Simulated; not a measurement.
**Collinear magnetic orders of GdGa**

A self-consistent run ends on one state, which hangs on the start. Several orders of GdGa are therefore started and their energies compared.

Program: an electronic-structure code. Level of theory: PBE with U = 3.6 eV on Gd f; plane-wave spin-polarised DFT, collinear, default PAW files, self-consistent single point. Results are calculated unless marked as measured.

In doubt: couplings from runs with rigid moments are approximate, which bears on exchange couplings and what follows from them.

**1. Starting point**

Symmetry: Cmcm, No. 63, orthorhombic system. Conventional cell: a = 4.254 Å, b = 11.076 Å, c = 4.143 Å, α = 90.00°, β = 90.00°, γ = 90.00°. Nearest to Gd lie 7 Ga at 3.08 to 3.18 Å. Nearest to Ga lie 2 Ga at 2.58 Å and 7 Gd at 3.08 to 3.18 Å. Farther neighbours are not listed.

As a file:

```cif
data_structure
_symmetry_space_group_name_H-M 'Cmcm'
_symmetry_Int_Tables_number 63
_cell_length_a 4.2544
_cell_length_b 11.0762
_cell_length_c 4.1430
_cell_angle_alpha 90.000
_cell_angle_beta 90.000
_cell_angle_gamma 90.000
_cell_volume 195.23
loop_
_atom_site_label
_atom_site_type_symbol
_atom_site_symmetry_multiplicity
_atom_site_Wyckoff_symbol
_atom_site_fract_x
_atom_site_fract_y
_atom_site_fract_z
_atom_site_occupancy
Gd1 Gd 4 c 0.00000 0.35593 0.75000 1
Ga1 Ga 4 c 0.00000 0.06967 0.75000 1
```

**2. Run 1 (ferro ++)**

The density is converged from the given moments; the state reached depends on that start.

All moments start parallel, the simplest order.

input.yaml reads:

```yaml
crystal:
  lattice:
    - [2.1271917165, -5.5380995285, 0.0]
    - [2.1271917165, 5.5380995285, 0.0]
    - [0.0, 0.0, 4.14298222]
  atoms:
    - { symbol: Gd, position: [0.64406981, 0.35593019, 0.25], spin: 7.0 }
    - { symbol: Gd, position: [0.35593019, 0.64406981, 0.75], spin: 7.0 }
    - { symbol: Ga, position: [0.93033379, 0.06966621, 0.25] }
    - { symbol: Ga, position: [0.06966621, 0.93033379, 0.75] }
magnetization:
  spin_polarized: true
kpoints:
  mp_grid: { grid: [12, 12, 12] }
hamiltonian:
  xc: pbe
  hubbard: { sites: [{ species: Gd, l: f, u_eff: 3.6 }] }
scf:
  occupations: { method: fermi_dirac, width: 0.05 }
  lower_state_search: "off"
checkpoint:
  write: ground.run
  compress: false
  write_wavefunctions: false
  write_every: 100000
```

Started as:

```bash
dft run input.yaml --threads 2 --pin off --max-ram 5120MiB --backend cpu --events-out ev --progress --plain --runs-dir out
```

Numbers of over 12 decimals in the logs are rounded to 6 here.

Output:

```text
Gd: projections on atomic orbitals take those of the free atom [Kr 4d10] 4f7 5s2 5p6 5d1 6s2, of charge +0.00 (hamiltonian.pseudopotentials.projection_atoms); the dataset's partial waves leave at most 2.5e-4 of an orbital's norm unspanned inside its sphere
Ga: projections on atomic orbitals take those of the free atom [Ar] 3d10 4s2 4p1, of charge +0.00 (hamiltonian.pseudopotentials.projection_atoms); the dataset's partial waves leave at most 1.1e-6 of an orbital's norm unspanned inside its sphere
Engine: dft, aarch64-unknown-linux-gnu
Pseudopotentials: kind: paw
Pseudopotential: Gd, paw, valence charge 18, recommended cutoff 420 eV (normal), Gd.paw
Pseudopotential: Ga, paw, valence charge 13, recommended cutoff 420 eV (normal), Ga.paw
Functional definition: PBE
  parameter kappa = 0.804
  parameter beta = 0.066725
  exchange = pbe_x(kappa = kappa, mu = beta*pi^2/3)
  correlation = pbe_c(beta = beta)
Crystal: 4 atoms, lattice volume = 97.614 Å³
Basis set: ecut = 420 eV, 1857 PW (Γ)
Bands: 46, of which v1, the nominal top of the filled ones, is band 31 counted from 1 (30 counted from 0)
Symmetry: 8 space group operations
Space group: Cmcm (ITA 63), of the structure as read, at distance tolerance 4.6e-5 Å
Magnetic group: BNS 63.457 (UNI 555), of the structure as read, at distance tolerance 4.6e-5 Å
k-points: 301 of 1728
Non-local potential: Gd, projectors of the file, l = 0: 3, l = 1: 2, l = 2: 2, l = 3: 3
Non-local potential: Ga, projectors of the file, l = 0: 2, l = 1: 2, l = 2: 3, l = 3: 1
PAW form: soft (Blöchl's): semilocal exchange-correlation on the pseudo side does not see the compensation charge
PAW one-centre angular grid: Gd, 590 points (default); XC on 64 Gauss nodes
PAW one-centre angular grid: Ga, 590 points (default); XC on 64 Gauss nodes
Initial density: superposition of atomic densities (chi_scale 0.1, normalization cell)
Starting moments: Σ|m| = 14 μB on 2 of 4 sites
Initial wavefunctions: pseudopotential atomic-orbital guess
Functional: x = pbe(κ = 0.804, μ = 0.219515), c = pbe(β = 0.066725)
SCF iter   1: F=—  HF=-26228.191949 eV  |F-HF|=—  |Δ(HF+E_count)|=         —  Δρ=2.47e-1 (↑1.94e-1 ↓2.47e-1)  dr2=4.20e0  dr2_m=4.34e1  M=15.540 μB ∫|m|=15.653 μB  β_m=1.00  ethr=3.10e-3  ⟨swp⟩=6.0  Hψ=101167  notcnv=0  defer=6
preconditioner: auto → Kerker (q_TF=auto, 2.530 Å⁻¹)  [metal: Δε(μ)=0.001 eV  Ē_g=13.682 eV  σ=0.050 eV  W_gap=0.00  n_scr=26 (ndim 8)  ℏωp=28.6 eV  f_vac=0.000  D(μ)=2.97/eV (n_scr^D=26)]
spin=Collinear: Kerker preconditioning applied to the charge; magnetization (m = ρ↑ − ρ↓) channel mixes plain (no charge-response kernel on spin).
SCF iter   2: F=—  HF=-26219.607950 eV  |F-HF|=—  |Δ(HF+E_count)|=    8.58e0  Δρ=3.57e-2 (↑1.31e-2 ↓3.57e-2)  dr2=2.10e0  dr2_m=3.09e-1  M=15.133 μB ∫|m|=15.311 μB  β_m=0.30  ethr=3.10e-3  ⟨swp⟩=2.6  Hψ=63392  notcnv=0  defer=2043
SCF iter   3: F=—  HF=-26226.956227 eV  |F-HF|=—  |Δ(HF+E_count)|=    7.35e0  Δρ=1.74e-2 (↑1.74e-2 ↓1.63e-2)  dr2=2.46e-1  dr2_m=2.24e-1  M=15.239 μB ∫|m|=15.379 μB  β_m=1.00  ethr=3.10e-3  ⟨swp⟩=3.0  Hψ=53767  notcnv=0  defer=2070
SCF iter   4: F=—  HF=-26229.402401 eV  |F-HF|=—  |Δ(HF+E_count)|=    2.45e0  Δρ=2.94e-3 (↑2.53e-3 ↓2.94e-3)  dr2=5.45e-2  dr2_m=3.12e-4  M=15.231 μB ∫|m|=15.360 μB  β_m=1.00  ethr=3.97e-4  ⟨swp⟩=3.6  Hψ=66643  notcnv=0  defer=2018
SCF iter   5: F=—  HF=-26231.188761 eV  |F-HF|=—  |Δ(HF+E_count)|=    1.79e0  Δρ=3.21e-3 (↑3.21e-3 ↓2.64e-3)  dr2=1.70e-2  dr2_m=1.43e-3  M=15.303 μB ∫|m|=15.416 μB  β_m=1.00  ethr=8.79e-5  ⟨swp⟩=3.1  Hψ=60668  notcnv=0  defer=2022
SCF iter   6: F=—  HF=-26231.994818 eV  |F-HF|=—  |Δ(HF+E_count)|=   8.06e-1  Δρ=1.48e-3 (↑1.05e-3 ↓1.48e-3)  dr2=3.78e-3  dr2_m=1.17e-4  M=15.296 μB ∫|m|=15.410 μB  β_m=0.30  ethr=2.74e-5  ⟨swp⟩=2.0  Hψ=54435  notcnv=0  defer=2022
SCF iter   7: F=—  HF=-26232.400110 eV  |F-HF|=—  |Δ(HF+E_count)|=   4.05e-1  Δρ=1.05e-3 (↑8.58e-4 ↓1.05e-3)  dr2=6.25e-4  dr2_m=5.95e-4  M=15.298 μB ∫|m|=15.411 μB  β_m=1.00  ethr=6.10e-6  ⟨swp⟩=2.5  Hψ=53843  notcnv=0  defer=2022
SCF iter   8: F=—  HF=-26232.605117 eV  |F-HF|=—  |Δ(HF+E_count)|=   2.05e-1  Δρ=5.34e-4 (↑5.34e-4 ↓2.11e-4)  dr2=7.43e-5  dr2_m=1.09e-4  M=15.300 μB ∫|m|=15.413 μB  β_m=1.00  ethr=1.01e-6  ⟨swp⟩=2.3  Hψ=49955  notcnv=0  defer=2020
SCF iter   9: F=—  HF=-26232.703829 eV  |F-HF|=—  |Δ(HF+E_count)|=   9.87e-2  Δρ=2.66e-4 (↑2.66e-4 ↓1.46e-4)  dr2=3.47e-5  dr2_m=2.98e-5  M=15.299 μB ∫|m|=15.413 μB  β_m=1.00  ethr=1.20e-7  ⟨swp⟩=2.9  Hψ=55573  notcnv=0  defer=2020
SCF iter  10: F=—  HF=-26232.751988 eV  |F-HF|=—  |Δ(HF+E_count)|=   4.82e-2  Δρ=3.40e-4 (↑3.40e-4 ↓9.56e-5)  dr2=7.39e-5  dr2_m=3.26e-5  M=15.299 μB ∫|m|=15.413 μB  β_m=0.30  ethr=5.60e-8  ⟨swp⟩=2.6  Hψ=51265  notcnv=0  defer=2020
Mixer restart at iter 10: flushing history
spin-set hold released at iteration 10 (site moments contracting): the magnetisation degrees of freedom join the quasi-Newton model from the next iteration; the mixer history was flushed
SCF iter  11: F=—  HF=-26232.775424 eV  |F-HF|=—  |Δ(HF+E_count)|=   2.34e-2  Δρ=2.93e-4 (↑2.93e-4 ↓1.65e-4)  dr2=2.41e-5  dr2_m=4.36e-5  M=15.299 μB ∫|m|=15.412 μB  β_m=0.65  ethr=5.60e-8  ⟨swp⟩=2.0  Hψ=49469  notcnv=0  defer=2020
SCF iter  12: F=—  HF=-26232.798995 eV  |F-HF|=—  |Δ(HF+E_count)|=   2.36e-2  Δρ=2.89e-4 (↑2.89e-4 ↓8.52e-5)  dr2=4.69e-5  dr2_m=2.97e-5  M=15.296 μB ∫|m|=15.409 μB  β_m=0.63  ethr=3.88e-8  ⟨swp⟩=3.1  Hψ=70000  notcnv=0  defer=2020
SCF iter  13: F=—  HF=-26232.798970 eV  |F-HF|=—  |Δ(HF+E_count)|=   2.48e-5  Δρ=6.87e-5 (↑5.47e-5 ↓6.87e-5)  dr2=6.61e-7  dr2_m=3.29e-6  M=15.297 μB ∫|m|=15.410 μB  β_m=0.66  ethr=3.88e-8  ⟨swp⟩=2.0  Hψ=49723  notcnv=0  defer=2020
SCF iter  14: F=—  HF=-26232.798971 eV  |F-HF|=—  |Δ(HF+E_count)|=   1.33e-6  Δρ=3.89e-5 (↑3.89e-5 ↓2.36e-5)  dr2=9.04e-7  dr2_m=7.75e-7  M=15.297 μB ∫|m|=15.410 μB  β_m=0.77  ethr=1.07e-9  ⟨swp⟩=2.5  Hψ=48294  notcnv=0  defer=2020
SCF iter  15: F=—  HF=-26232.798972 eV  |F-HF|=—  |Δ(HF+E_count)|=   3.24e-7  Δρ=1.06e-5 (↑1.06e-5 ↓8.01e-6)  dr2=1.12e-7  dr2_m=6.46e-8  M=15.297 μB ∫|m|=15.410 μB  β_m=0.88  ethr=1.07e-9  ⟨swp⟩=2.2  Hψ=41036  notcnv=0  defer=2020
SCF iter  16: F=-26232.798972 eV  HF=-26232.798972 eV  |F-HF|=1.98e-8  |Δ(HF+E_count)|=   5.13e-8  Δρ=2.33e-6 (↑2.02e-6 ↓2.33e-6)  dr2=1.02e-8  dr2_m=1.55e-9  M=15.297 μB ∫|m|=15.410 μB  ethr=1.61e-10  ⟨swp⟩=3.0  Hψ=63007  notcnv=0
SCF 1 converged in 16 iterations: F = -26232.798972 eV  dr2 = 1.02e-8
  greatest PAW one-centre occupation: 0.999 electrons in one spin orbital (limit 2), on the Gd atom at site 1 (counted from 0), in its partial waves of l = 0
SCF converged after 16 iterations
Magnetization: 15.2969 μB (38.6484 up, 23.3516 down)
Absolute magnetization: 15.4025 μB (∫|ρ↑−ρ↓|, with the PAW one-centre terms)
Spin contamination: 0.0437 ħ² per cell (⟨S²⟩ above its minimum at these occupations)
Per-site moments (μB) at R_I (Å): [(7.230353, 1.271088), (7.230353, 1.271088), (-0.014045, 1.065558), (-0.014045, 1.065558)]
Free energy (F): -26232.798972 eV
Harris-Foulkes:  -26232.798972 eV  (|F-HF|=1.98e-8)
Internal energy: -26232.774223 eV  (E = F + TS)
E sigma→0 (E₀):  -26232.786598 eV
Entropy (-TS):   -0.024749 eV (-6.187 meV/atom)
Fermi energy:    11.757665 eV
--- Per-component energies (eV) ---
  E_band       = -107.849215
  E_kinetic    = 1042.323056
  E_local      = -7762.169506  (includes V_loc(G=0)·N_el)
  E_nonlocal   = 1412.900789
  E_hartree    = 3432.363171
  E_xc         = -608.966808
  E_vxc        = -627.151890  (∫ρ·V_xc dr)
  E_hubbard    = 0.104726  (on-site DFT+U / exact-exchange correction)
  E_vhub       = -25.063721  (the Hubbard potential's part of the band-sum identity)
  E_paw        = -16865.738014  (= ΣΔE_a)
  E_vpaw       = -1013.412762  (= ΣTr[D̂ρ^β])
  E_aug_tail   = -0.000243  (compensation charges beyond the density's cutoff)
  E_ewald      = -6883.591394
  E_smearing   = -0.024749  (= −TS)
  E_closure    = 0.000000  (closes the sum)
  Σ components = -26232.798972   (vs F -26232.798972, Δ=0.00e0)
Occupation matrices written to <dir>
```

Elapsed: 2.5 min, on 2 threads of Arm Neoverse V1, shared host; peak memory 2.1 GiB; 4.7 min of CPU time.

Site moment by atom:

```tsv
atom	site moment (μB)
Gd1	7.23
Gd2	7.23
Ga3	-0.01
Ga4	-0.01
```

The run ends ferromagnetic, with moments up to 7.23 μB.

**3. Start 2: antiferro q=(0,1/2,0) +−−+**

Wavevectors q are in fractions of the reciprocal vectors of the first cell as typed.

Opposed moments come next; the k mesh has the same density, so that energies compare.

The cell is doubled to 8 atoms to hold this order.

input.yaml, the sections that differ from step 2:

```yaml
crystal:
  lattice:
    - [2.1271917165, -5.5380995285, 0.0]
    - [4.254383433, 11.076199057, 0.0]
    - [0.0, 0.0, 4.14298222]
  atoms:
    - { symbol: Gd, position: [0.64406981, 0.177965095, 0.25], spin: 7.0 }
    - { symbol: Gd, position: [0.64406981, 0.677965095, 0.25], spin: -7.0 }
    - { symbol: Gd, position: [0.35593019, 0.322034905, 0.75], spin: -7.0 }
    - { symbol: Gd, position: [0.35593019, 0.822034905, 0.75], spin: 7.0 }
    - { symbol: Ga, position: [0.93033379, 0.034833105, 0.25] }
    - { symbol: Ga, position: [0.93033379, 0.534833105, 0.25] }
    - { symbol: Ga, position: [0.06966621, 0.465166895, 0.75] }
    - { symbol: Ga, position: [0.06966621, 0.965166895, 0.75] }
kpoints:
  mp_grid: { grid: [12, 6, 12] }
# magnetization, hamiltonian, scf, checkpoint: as in step 2
```

Output:

```text
Error: checkpoint.write: ground.run already holds an earlier run's record — point checkpoint.write elsewhere, resume that run or, if it is complete, take its recorded result, or move the directory away; unasked, a fresh run replaces only a completed run, and never one that it reads
`dft run` on that run's directory resumes the run, reports it if it is complete, or says why it cannot. `--resume` on an input does so where the record shows the same inputs, and else moves that run aside where it may
```

Elapsed: 0.55 s, on 2 threads; peak memory 0.22 GiB.

The input was rejected at the start.

The program's message: “Error: checkpoint.write: ground.run already holds an earlier run's record — point checkpoint.write elsewhere, resume that run or, if it is complete, take its recorded result, or move the directory awa …”

The program's reason: checkpoint.write: ground.run already holds an earlier run's record — point checkpoint.write elsewhere, resume that run or, if it is complete, take its recorded result, or move the directory away.

**4. Order 3, typed as antiferro +−**

The density is converged from the given moments; the state reached depends on that start.

input.yaml, the sections that differ from step 3:

```yaml
crystal:
  lattice:
    - [2.1271917165, -5.5380995285, 0.0]
    - [2.1271917165, 5.5380995285, 0.0]
    - [0.0, 0.0, 4.14298222]
  atoms:
    - { symbol: Gd, position: [0.64406981, 0.35593019, 0.25], spin: 7.0 }
    - { symbol: Gd, position: [0.35593019, 0.64406981, 0.75], spin: -7.0 }
    - { symbol: Ga, position: [0.93033379, 0.06966621, 0.25] }
    - { symbol: Ga, position: [0.06966621, 0.93033379, 0.75] }
kpoints:
  mp_grid: { grid: [12, 12, 12] }
# magnetization, hamiltonian, scf, checkpoint: as in step 3
```

Output:

```text
[...]
Crystal: 4 atoms, lattice volume = 97.614 Å³
Basis set: ecut = 420 eV, 1857 PW (Γ)
Bands: 46, of which v1, the nominal top of the filled ones, is band 31 counted from 1 (30 counted from 0)
Symmetry: 4 space group operations
[...]
k-points: 301 of 1728 (time reversal used)
[...]
Starting moments: Σ|m| = 14 μB on 2 of 4 sites
[...]
Absolute magnetization: 14.6560 μB (∫|ρ↑−ρ↓|, with the PAW one-centre terms)
[...]
Per-site moments (μB) at R_I (Å): [(7.124452, 1.271088), (-7.124451, 1.271088), (-0.00240303, 1.065558), (0.00240303, 1.065558)]
Free energy (F): -26232.683333 eV
[...]
Internal energy: -26232.649545 eV  (E = F + TS)
E sigma→0 (E₀):  -26232.666439 eV
Entropy (-TS):   -0.033788 eV (-8.447 meV/atom)
Fermi energy:    11.798760 eV
[...]
Occupation matrices written to <dir>
[key lines of the parts left out:]
SCF converged after 17 iterations
Magnetization: 0.0000 μB (31.0000 up, 31.0000 down)
```

Elapsed: 5.5 min, on 2 threads; peak memory 2.3 GiB.

Site moment by atom:

```tsv
atom	site moment (μB)
Gd1	7.12
Gd2	-7.12
Ga3	0.00
Ga4	0.00
```

The run ends antiferromagnetic, with moments up to 7.12 μB, 28.9 meV an atom above the first run in free energy.

**5. Order 4, typed as antiferro q=(0,0,1/2) +−+−**

The cell is doubled to 8 atoms to hold this order.

input.yaml, the sections that differ from step 4:

```yaml
crystal:
  lattice:
    - [2.1271917165, -5.5380995285, 0.0]
    - [2.1271917165, 5.5380995285, 0.0]
    - [0.0, 0.0, 8.28596444]
  atoms:
    - { symbol: Gd, position: [0.64406981, 0.35593019, 0.125], spin: 7.0 }
    - { symbol: Gd, position: [0.64406981, 0.35593019, 0.625], spin: -7.0 }
    - { symbol: Gd, position: [0.35593019, 0.64406981, 0.375], spin: 7.0 }
    - { symbol: Gd, position: [0.35593019, 0.64406981, 0.875], spin: -7.0 }
    - { symbol: Ga, position: [0.93033379, 0.06966621, 0.125] }
    - { symbol: Ga, position: [0.93033379, 0.06966621, 0.625] }
    - { symbol: Ga, position: [0.06966621, 0.93033379, 0.375] }
    - { symbol: Ga, position: [0.06966621, 0.93033379, 0.875] }
kpoints:
  mp_grid: { grid: [12, 12, 6] }
# magnetization, hamiltonian, scf, checkpoint: as in step 4
```

Output:

```text
[...]
Crystal: 8 atoms, lattice volume = 195.227 Å³
Basis set: ecut = 420 eV, 3771 PW (Γ)
Bands: 92, of which v1, the nominal top of the filled ones, is band 62 counted from 1 (61 counted from 0)
[... 1 set-up line as in the run before ...]
[...]
k-points: 242 of 864
[...]
Starting moments: Σ|m| = 28 μB on 4 of 8 sites
[...]
Per-site moments (μB) at R_I (Å): [(7.179561, 1.271088), (-7.179561, 1.271088), (7.179561, 1.271088), (-7.179561, 1.271088), (0.00235304, 1.065558), (-0.00235304, 1.065558), (0.00235304, 1.065558), (-0.00235304, 1.065558)]
Free energy (F): -52465.445627 eV
[...]
Internal energy: -52465.381843 eV  (E = F + TS)
E sigma→0 (E₀):  -52465.413735 eV
Entropy (-TS):   -0.063784 eV (-7.973 meV/atom)
Fermi energy:    11.817089 eV
[...]
Occupation matrices written to <dir>
[key lines of the parts left out:]
SCF converged after 17 iterations
Magnetization: 0.0000 μB (62.0000 up, 62.0000 down)
```

The job ended after 5.8 min (2 threads; peak memory 4.8 GiB).

The run ends antiferromagnetic, with moments up to 7.18 μB, 19.0 meV an atom above the first run in free energy.

**6. Energies of the orders**

Lowest of the starts tried; no proof of the ground state. Ranking, by row:

```tsv
typed order	final state	order kept	energy over the lowest (meV an atom)	energy (meV a magnetic atom)	largest moment (μB)	net moment (μB a cell)	atoms
ferro ++	ferromagnetic	yes	0	0	7.23	15.3	4
antiferro q=(0,0,1/2) +-+-	antiferromagnetic	yes	19.04	38.08	7.18	0	8
antiferro +-	antiferromagnetic	yes	28.91	57.82	7.124	0	4
```

**7. Against a Heisenberg model**

Couplings from a run on the lowest state (rigid moments), the nearest shells, then any above a tenth of the largest J:

```tsv
pair	distance (Å)	mean J (meV)	range within the shell (meV)
Gd–Gd	3.78	9.12	0
Gd–Gd	3.80	1.44	0
Gd–Gd	4.14	2.62	0
Gd–Gd	4.25	3.89	0
Gd–Gd	5.71	-0.547	0
Gd–Gd	5.93	0.172	0.048
Gd–Gd	6.98	0.525	0
Gd–Gd	6.99	-0.148	0
```

With E = −Σ J e·e over ordered pairs, summed pair by pair out to 11.88 Å, the orders cost (meV a magnetic atom):

```tsv
typed order	self-consistent	from the couplings
ferro ++	0.0	0.0
antiferro q=(0,0,1/2) +-+-	38.1	56.4
antiferro +-	57.8	86.0
```

**8. Outcome**

```yaml
lowest_state_found: ferromagnetic (typed ferro ++)
largest_site_moment_in_that_state: 7.23 μB
net_moment_a_cell_in_that_state: 15.3 μB
next_state: antiferromagnetic, 38.1 meV a magnetic atom higher
```

In words: Of the runs that finished, the ferromagnetic state from the start «ferro ++» lies lowest, with moments up to 7.23 μB, 38 meV a magnetic atom below the next, an antiferromagnetic state. The moments on Gd change by no more than 2 % between the orders, so they keep their size. The couplings rank the orders as the self-consistent runs do; the largest miss is 28.2 meV, on an order at 57.8 meV. Not in the ranking, since the run did not finish: «antiferro q=(0,1/2,0) +−−+».

What this leaves open: Only free energies at a smearing of 0.05 eV are compared; with states at the Fermi level the differences shift at zero width. Only 3 distinct collinear end states were compared; further patterns, canted and longer-period orders are not in the ranking. The cell is a computed entry of a database, at its computed volume; whether it is the phase that this substance takes at low temperature was not checked, so the results belong to this structure alone. The program's own search for lower states was off in the run that this rests on. The 4f shell is half filled, so it carries no orbital moment to first order.

[Logs and program files are shortened in this print: banners, set-up blocks, solver, clock and traceback lines can be left out without a mark of their own.]

[Logs are printed without paths, hosts, clocks, repeated set-up lines and the standing remarks that a program may print on its own settings, such as how far it seeks lower states.]

[Hosts, paths, dates, database ids (printed as entryN), source tags and the programs' standing remarks are cut or masked in the printed files.]

[Where a cell is said to come from a database of computed structures, the database is the Materials Project.]
